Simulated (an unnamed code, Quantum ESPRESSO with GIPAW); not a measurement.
## K2ZrF6: from the crystal structure to its NMR spectrum

The task is to compute NMR shifts of K2ZrF6 site by site and to simulate its spectra.

Program: Quantum ESPRESSO with GIPAW 8.0dev (patched build). Level of theory: DFT, PBEsol, plane-wave PAW (pslibrary 1.0.0 recipes), scalar-relativistic, GIPAW; a patched development version of the program. Results are calculated unless marked as measured.

Report form: the programs' logs are mostly left out.

### 1. Starting point

It takes space group Cmcm (No. 63, orthorhombic). Conventional cell: a = 6.580 Å, b = 11.400 Å, c = 6.940 Å, α = 90.00°, β = 90.00°, γ = 90.00°. Nearest to Zr lie 8 F at 2.04 to 2.23 Å. Nearest to K lie 11 F at 2.70 to 3.37 Å. Nearest to F lie 1 Zr at 2.10 Å and 4 K at 2.70 to 2.72 Å. F has 2 Zr at 2.13 to 2.23 Å and 3 K at 2.79 to 3.37 Å nearest. F has 1 Zr at 2.04 Å and 4 K at 2.77 to 2.92 Å nearest. Farther neighbours and most contacts between anions are not listed.

The cell is an entry of the Crystallography Open Database; it need not be the form that is stable at ambient conditions.

This structure had its atoms relaxed beforehand (DFT, PBEsol, plane-wave PAW (pslibrary 1.0.0 recipes), Quantum ESPRESSO with GIPAW), starting from the database entry, since shieldings follow bond lengths closely.

### 2. The SCF step

The shielding is a linear response of the occupied states, which this run provides. It is converged far beyond what an energy needs, since the response uses the wavefunctions themselves. No empty states are asked for: the response is solved without them. The mesh has a spacing of 0.46 Å⁻¹ at most. The PAW files were made with ld1.x from the pslibrary 1.0.0 recipes, with GIPAW reconstruction switched on (the recipe of F slightly mended, as the packaged one fails to give a sound file).

File scf.in:

```
&control
  calculation = 'scf'
  prefix = 'x'
  outdir = './tmp/'
  pseudo_dir = './'
/
&system
  ibrav = 0
  nat = 18
  ntyp = 3
  ecutwfc = 55
  ecutrho = 330
  nbnd = 72
/
&electrons
  conv_thr = 1.0d-10
  mixing_beta = 0.7
  electron_maxstep = 100
/
ATOMIC_SPECIES
  Zr 91.224 Zr.pbesol-spn-kjpaw_psl.1.0.0-gipaw.UPF
  K 39.098 K.pbesol-spn-kjpaw_psl.1.0.0-gipaw.UPF
  F 18.998 F.pbesol-n-kjpaw_psl.1.0.0-gipaw.UPF
CELL_PARAMETERS angstrom
  3.29000000 -5.70000000 0.00000000
  3.29000000 5.70000000 0.00000000
  0.00000000 0.00000000 6.94000000
ATOMIC_POSITIONS crystal
  Zr 0.05026269 0.94973731 0.25000000
  Zr 0.94973731 0.05026269 0.75000000
  K 0.65674335 0.34325665 -0.00008422
  K 0.34325665 0.65674335 0.49991578
  K 0.34325665 0.65674335 0.00008422
  K 0.65674335 0.34325665 0.50008422
  F 0.61183357 0.00807970 0.75000000
  F 0.38816643 0.99192030 0.25000000
  F 0.00807970 0.61183357 0.25000000
  F 0.99192030 0.38816643 0.75000000
  F 0.89965619 0.10034381 0.45455844
  F 0.10034381 0.89965619 0.95455844
  F 0.10034381 0.89965619 0.54544156
  F 0.89965619 0.10034381 0.04544156
  F 0.71884249 0.69759238 0.75000000
  F 0.28115751 0.30240762 0.25000000
  F 0.69759238 0.71884249 0.25000000
  F 0.30240762 0.28115751 0.75000000
K_POINTS automatic
  3 3 2 0 0 0
```

On the command line:

```sh
mpirun -np 8 pw.x -nk 4 -in scf.in > scf.out
```

It converged in 14 cycles to an estimated accuracy of 4e-11 Ry, on 8 irreducible k-points.

### 3. GIPAW: job nmr

The job finds the current that a weak uniform field induces (applied as a long wave, q_gipaw) and the field that this current makes at each nucleus. On atoms with p or d valence electrons much of the paramagnetic part arises close to the nucleus, where the PAW partial waves rebuild the true states. pawproj makes the reconstruction use the PAW data sets' own projectors.

File nmr.in:

```
&inputgipaw
  job = 'nmr'
  prefix = 'x'
  tmp_dir = './tmp/'
  restart_mode = 'from_scratch'
  verbosity = 'low'
  q_gipaw = 0.01
  spline_ps = .true.
  conv_threshold = 1.0d-11
  use_nmr_macroscopic_shape = .false.
  pawproj(1) = .true.
  pawproj(2) = .true.
  pawproj(3) = .true.
/
```

On the command line:

```sh
mpirun -np 8 gipaw.x -in nmr.in > nmr.out
```

The f-sum rule is met to 0.063 of 138.9 (0.05 %). Converged shieldings require that this miss be small, but a small miss does not prove them.

From the symmetric part of each tensor, with principal values σ11 ≤ σ22 ≤ σ33: σ_iso is their mean, the span is σ33 − σ11 and the skew 3(σ_iso − σ22)/span. (gipaw.x prints an anisotropy in another convention.)

| site | atom no. | atoms in cell | σ_iso (ppm) | span (ppm) | skew |
| --- | --- | --- | --- | --- | --- |
| Zr | 1 | 2 | 1885 | 307 | 0.60 |
| K | 3 | 4 | 1200.3 | 16.0 | 0.86 |
| F(1) | 7 | 4 | 127.6 | 229.2 | -0.10 |
| F(2) | 11 | 4 | 134.4 | 115.6 | 0.25 |
| F(3) | 15 | 4 | 92.0 | 338.9 | 0.11 |

The macroscopic shape term is switched off. For a spherical sample the valence susceptibility of this run would add about 7 ppm to every site, a rough estimate, since the susceptibility converges slowly and lacks part of the PAW terms. Differences within the crystal don't depend on it, but shieldings of different compounds can't be compared to better than a few ppm without it.

In this run the largest span is that of F(3) (site symmetry m), with principal values -71.2, 79.5 and 267.7 ppm. On F(1) the most shielded direction lies along its short bond to Zr. On F(3) the most shielded direction lies along its short bond to Zr.

How the isotropic values are made up (ppm). The core part is that of the free atom's core; bare is the current of the smooth valence states; the last two are what the PAW spheres add to the diamagnetic and the paramagnetic current:

| site | core | bare | reconstruction, dia | reconstruction, para |
| --- | --- | --- | --- | --- |
| Zr | 3666.7 | -8.4 | -27.5 | -1745.8 |
| K | 1192.4 | 122.0 | -3.5 | -110.6 |
| F(1) | 305.8 | 58.2 | 43.1 | -279.6 |
| F(2) | 305.8 | 59.6 | 43.1 | -274.1 |
| F(3) | 305.8 | 51.8 | 43.1 | -308.8 |

### 4. Quadrupolar couplings

91Zr and 39K have a quadrupole moment, which couples to the field gradient and broadens the lines. The gradient is a property of the ground-state density and needs no response; it is taken from a second code that counts the whole PAW charge. C_Q = eQV_zz/h, with Q = -0.176 barn for 91Zr, 0.0603 barn for 39K.

This step: DFT, PBEsol, plane-wave PAW, default files (PAW set soft_2), scalar-relativistic, field gradients (unnamed code), on the same atoms.

File input.yaml:

```yaml
crystal:
  lattice:
    - [3.29, -5.7, 0.0]
    - [3.29, 5.7, 0.0]
    - [0.0, 0.0, 6.94]
  atoms:
    - { symbol: Zr, position: [0.0502626934, 0.9497373066, 0.25] }
    - { symbol: Zr, position: [0.9497373066, 0.0502626934, 0.75] }
    - { symbol: K, position: [0.6567433537, 0.3432566463, -8.4216e-05] }
    - { symbol: K, position: [0.3432566463, 0.6567433537, 0.499915784] }
    - { symbol: K, position: [0.3432566463, 0.6567433537, 8.4216e-05] }
    - { symbol: K, position: [0.6567433537, 0.3432566463, 0.500084216] }
    - { symbol: F, position: [0.6118335701, 0.0080796989, 0.75] }
    - { symbol: F, position: [0.3881664299, 0.9919203011, 0.25] }
    - { symbol: F, position: [0.0080796989, 0.6118335701, 0.25] }
    - { symbol: F, position: [0.9919203011, 0.3881664299, 0.75] }
    - { symbol: F, position: [0.8996561916, 0.1003438084, 0.4545584399] }
    - { symbol: F, position: [0.1003438084, 0.8996561916, 0.9545584399] }
    - { symbol: F, position: [0.1003438084, 0.8996561916, 0.5454415601] }
    - { symbol: F, position: [0.8996561916, 0.1003438084, 0.0454415601] }
    - { symbol: F, position: [0.7188424853, 0.6975923845, 0.75] }
    - { symbol: F, position: [0.2811575147, 0.3024076155, 0.25] }
    - { symbol: F, position: [0.6975923845, 0.7188424853, 0.25] }
    - { symbol: F, position: [0.3024076155, 0.2811575147, 0.75] }
kpoints:
  mp_grid: { grid: [3, 3, 3] }
scf:
  occupations: { method: fixed }
hamiltonian:
  xc: pbesol
  pseudopotentials: { kind: paw, frozen_core: stored }
output:
  forces: false
  stress: false
  efg: { quadrupole_moments_barn: { Zr: -0.176, K: 0.0603 } }
```

On the command line:

```sh
dft run input.yaml --threads 8 --pin off --max-ram 16384MiB --backend cpu --events-out ev --progress --plain --runs-dir out
```

The job ended after 1.7 s (8 threads; peak memory 1.1 GiB; 11 s of CPU time).

Among nuclei of half-integer spin the second-order effect is largest for 91Zr on Zr (spin 5/2, C_Q 36.51 MHz): at 9.4 T it moves the centre of gravity of the MAS line by -6944 ppm from δ_iso, and by a quarter of that at twice the field, by δ_Q = −(3/40)(C_Q/ν0)²(1 + η²/3)[I(I+1) − 3/4]/[I²(2I−1)²] × 10⁶ ppm with ν0 = 37.4 MHz. A line so broad is out of reach of MAS and is recorded static.

### 5. Sites, surroundings and shifts

A shielding is counted from the bare nucleus and a shift from a reference compound, with the opposite sign. A fitted line does better than one reference, as its slope takes up part of the functional's error.

To turn shieldings into shifts, lines fitted to measured solids are used. 19F: δ = (90.6 − σ) / 1.258, zero at CFCl3, fitted to 14 measured values, from BaF2, BaLiF3, CdF2, InF3, K3YF6, KF, LiF, MgF2 and NaF and others, with a scatter of 7.1 ppm r.m.s. (CaF2, LaF3 and ScF3 fall off this line, as semilocal functionals put their cations' empty d or f shells too low, and are left out), on σ without the shape term. Kinds of site that fitted badly were split off after the misses were seen, so the scatter is that of the points kept.

Covalently bonded atoms count as neighbours within 1.18 times the sum of their radii. Otherwise a cation's neighbours lie within 1.2 times its shortest bond (1.3 for large cations, each anion's radius taken off where they differ), and an anion's are the cations that count it.

| site | atom no. | atoms in cell | surroundings | bonds (Å) | δ_iso (ppm) | C_Q (MHz) | η_Q |
| --- | --- | --- | --- | --- | --- | --- | --- |
| Zr | 1 | 2 | ZrF8 | 2.04 to 2.23 | - | 36.5 | 0.80 |
| K | 3 | 4 | KF11 | 2.70 to 3.37 | - | 0.63 | 0.06 |
| F(1) | 7 | 4 | bound to ZrK4 | 2.10 to 2.72 | -29.5 | - | - |
| F(2) | 11 | 4 | bound to Zr2K3 | 2.13 to 3.37 | -34.9 | - | - |
| F(3) | 15 | 4 | bound to ZrK4 | 2.04 to 2.92 | -1.1 | - | - |

The 3 F sites spread over 42.4 ppm in shielding, from F(3) (least shielded) to F(2).

Simulated spectrum: 19F MAS at 62.5 kHz, 9.4 T (376.7 MHz), lines broadened by 2 ppm; rigid lattice, with dipolar and J couplings left out. Lines over 1.5 % of the strongest (ppm: area): 164.8: 0.06, 136.5: 0.03, -1.1: 0.89, -29.5: 0.96, -34.9: 1.00, -167.0: 0.05, -195.4: 0.03. Spinning sidebands lie 165.9 ppm apart.

At this broadening the 3 isotropic lines are resolved; in a real sample the residual dipolar coupling among these abundant spins may hide that.

Simulated spectrum: 91Zr static powder, 9.4 T (37.4 MHz), central transition to second order, lines broadened by 1034 ppm; the axis counts ppm from the isotropic position of Zr, as −Δσ; rigid lattice, with dipolar and J couplings and satellite transitions left out.

offset (ppm), intensity and a bar:
```
    23533       0.00 
    21543       0.00 
    19554       0.00 
    17564       0.08 ##
    15728       0.25 ########
    13738       0.27 ########
    11749       0.29 #########
     9912       0.31 #########
     7922       0.35 ###########
     5933       0.51 ###############
     4096       0.88 ##########################
     3484       0.97 #############################
     2107       0.87 ##########################
      117       0.79 ########################
    -1872       0.81 ########################
    -3709       0.99 ##############################
    -3862       1.00 ##############################
    -5699       0.75 ######################
    -7688       0.62 ###################
    -9525       0.56 #################
   -11514       0.50 ###############
   -13504       0.46 ##############
   -15340       0.44 #############
   -17330       0.41 ############
   -19320       0.39 ############
   -21309       0.37 ###########
   -23146       0.35 ###########
   -25135       0.34 ##########
   -27125       0.32 ##########
   -28961       0.31 #########
   -30951       0.30 #########
   -32941       0.28 #########
   -34777       0.06 ##
   -36767       0.00 
   -38756       0.00 
   -40593       0.00
```

Most prominent maxima (ppm: height): 3484: 0.97, -3862: 1.00.

### 6. A bad input

For contrast, the same job on a spoilt input.

scf.in, as its differences from that of step 2:

```diff
@@ -15,3 +15,3 @@
 &electrons
-  conv_thr = 1.0d-10
+  conv_thr = 0.001
   mixing_beta = 0.7
```

On the command line:

```sh
mpirun -np 8 pw.x -nk 4 -in scf.in > scf.out
```

This SCF reached its threshold; then the response:

nmr.in is that of step 3.

On the command line:

```sh
mpirun -np 8 gipaw.x -in nmr.in > nmr.out
```

The run ends without an error, but the fault (a loose SCF threshold) moves σ_iso of Zr by -9.1 ppm (both without the shape term); the f-sum rule is missed by 0.11 electrons. Its numbers are not to be used. Errors of the ground-state wavefunctions pass into the induced current.

### 7. Summary of results

```json
{
  "19F shift": "-1.1, -29.5, -34.9 ppm",
  "91Zr shielding without shape term": "1885 ppm",
  "91Zr size of C_Q": "36.51 MHz",
  "39K shielding without shape term": "1200.3 ppm",
  "39K size of C_Q": "0.63 MHz"
}
```

**Reading.** 19F has 3 sites, in the ratio 1:1:1: F(3) (bound to ZrK4) at a shift of -1.1, F(1) (bound to ZrK4) at a shift of -29.5 and F(2) (bound to Zr2K3) at a shift of -34.9 ppm. The closest two lie 5.4 ppm apart, less than the scatter of the reference line; errors within one crystal cancel in part, but their order is not certain. No sound run at another cutoff or mesh is at hand, so convergence rests on the f-sum rule and on experience with these files. The scalar-relativistic files are used with non-relativistic response operators, which weighs most on the heavy atoms' own shieldings. This build of gipaw.x prints that it is not audited and that its numbers are no references by themselves. It also reports spline_ps as false although the input sets it; why was not traced. The field gradients use PAW files made for PBE. Without spin-orbit coupling, gradients at and beside the heavy atoms are unsure.

[Logs are printed without paths, hosts, clocks, repeated set-up lines and the standing remarks that a program may print on its own settings, such as how far it seeks lower states.]

[Hosts, paths, dates, database ids (printed as entryN), source tags and the programs' standing remarks are cut or masked in the printed files.]

[Where no reference line passes its bar on scatter, no shift is given, so a measured shift of this compound may stand uncompared.]
